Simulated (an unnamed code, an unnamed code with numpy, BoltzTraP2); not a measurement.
# Cu3N: |S| of holes against n = N_ionised, fitted and tested on a withheld row

The database entry behind the starting cell differs from later determinations by our own check (0.1 to 0.3 % short, probably kX units), so it need not match the best structure at ambient conditions.

System: Cu3N, 3 Cu and 1 N in the cell, space group Pm-3m. Cell as run: a = 3.827, b = 3.827, c = 3.827 Å, angles 90.0, 90.0, 90.0°, 4 atoms. From the study “What limits the mobility in Cu3N”.

Method: DFT PBE, scalar-relativistic, plane waves, PAW (unnamed code). Settings shared by all rows: cutoff 420 eV. The relaxation-time mobilities include in-scattering, computed again from the inputs after a first pass without it. Two models stand side by side: the polaron model dresses the carrier and counts polar modes alone, while the relaxation-time model keeps the bare mass and adds acoustic and impurity scattering, so their mobilities need not agree. Hellwarth's formula also reads low where kT is well under the phonon energy, by about 3kT/2ħω. These are closed-form models on parabolic, isotropic bands, good for trends.

Parabolic valleys; elastic rates added, polar scattering with in-scattering (Rode's ladder).

The table, with one value held back:

| n = N_ionised (cm⁻³) | \|S\| of holes (μV/K) |
| --- | --- |
| 1.000e15 | 1141 |
| 1.000e16 | 949 |
| 1.000e17 | 768 |
| 1.000e18 | 601 |
| 1.000e19 | 431 |
| 1.000e20 | ? |

Q: Fit the rows given and predict the |S| of holes at n = N_ionised = 1.000e20 cm⁻³.

**Law.** For a non-degenerate semiconductor the Seebeck coefficient moves by (k/e) ln 10 = 198 μV/K for each decade of carriers, a straight line in log10 n. Only rows with |S| over 200 μV/K (a picked bound, near the onset of degeneracy) and past any maximum of |S| are used. In symbols, S = c0 + c1 log10 n, with |S| of holes in μV/K.

**Fit.** Least squares on 5 rows: the means are 17 for log10 n and 778 for the value; the sums about the means are Sxx = 10 and Sxy = -1768. So c1 = Sxy/Sxx = -176.8 and c0 = 778 − c1 × 17 = 3783.6.

| n = N_ionised (cm⁻³) | log10 n | computed | fit | computed − fit |
| --- | --- | --- | --- | --- |
| 1.000e15 | 15 | 1141 | 1131.6 | 9.4 |
| 1.000e16 | 16 | 949 | 954.8 | -5.8 |
| 1.000e17 | 17 | 768 | 778.0 | -10.0 |
| 1.000e18 | 18 | 601 | 601.2 | -0.2 |
| 1.000e19 | 19 | 431 | 424.4 | 6.6 |

The slope is -177 μV/K a decade, 89 % of the non-degenerate 198.

**Prediction.** At n = N_ionised = 1.000e20 cm⁻³, log10 n = 20, so the law predicts 247.6 μV/K. The computed value is 226 μV/K, 21.6 below the prediction. The row lies beyond the fitted rows, so this is an extrapolation. The miss is 3 times the rms residual of the fit, 7.3.

Wall times in the study that this comes from, which may hold more runs than are used here (PBE, Cu3N, 4 atoms), all on 2 threads of Arm Neoverse V2, shared host:

| program | run | k-mesh | cutoff | dense mesh | runs | wall time |
| --- | --- | --- | --- | --- | --- | --- |
| unnamed code | SCF | 6×6×6 | 420 eV | – | 1 | 1.3 s |
| unnamed code | cell relaxation | 10×10×10 | 420 eV | – | 2 | 8.4 to 21 s each |
| unnamed code | SCF, dense-mesh levels and bands, from a saved state | 10×10×10 | 420 eV | 16×16×16 | 1 | 11 s |
| unnamed code | SCF and states at listed k-points, from a saved state | 10×10×10 | 420 eV | – | 1 | 9.7 s |
| BoltzTraP2 | BoltzTraP2 interpolation and integration | – | – | 16×16×16 | 1 | 4.8 s |
| unnamed code | SCF and states at listed k-points | 8×8×8 | 420 eV | – | 6 | 3.1 to 6.6 s each |
| unnamed code | DFPT phonons | 10×10×10 | 420 eV | – | 1 | 4.5 min |

[Hosts, paths, dates, database ids (printed as entryN), source tags and the programs' standing remarks are cut or masked in the printed files.]
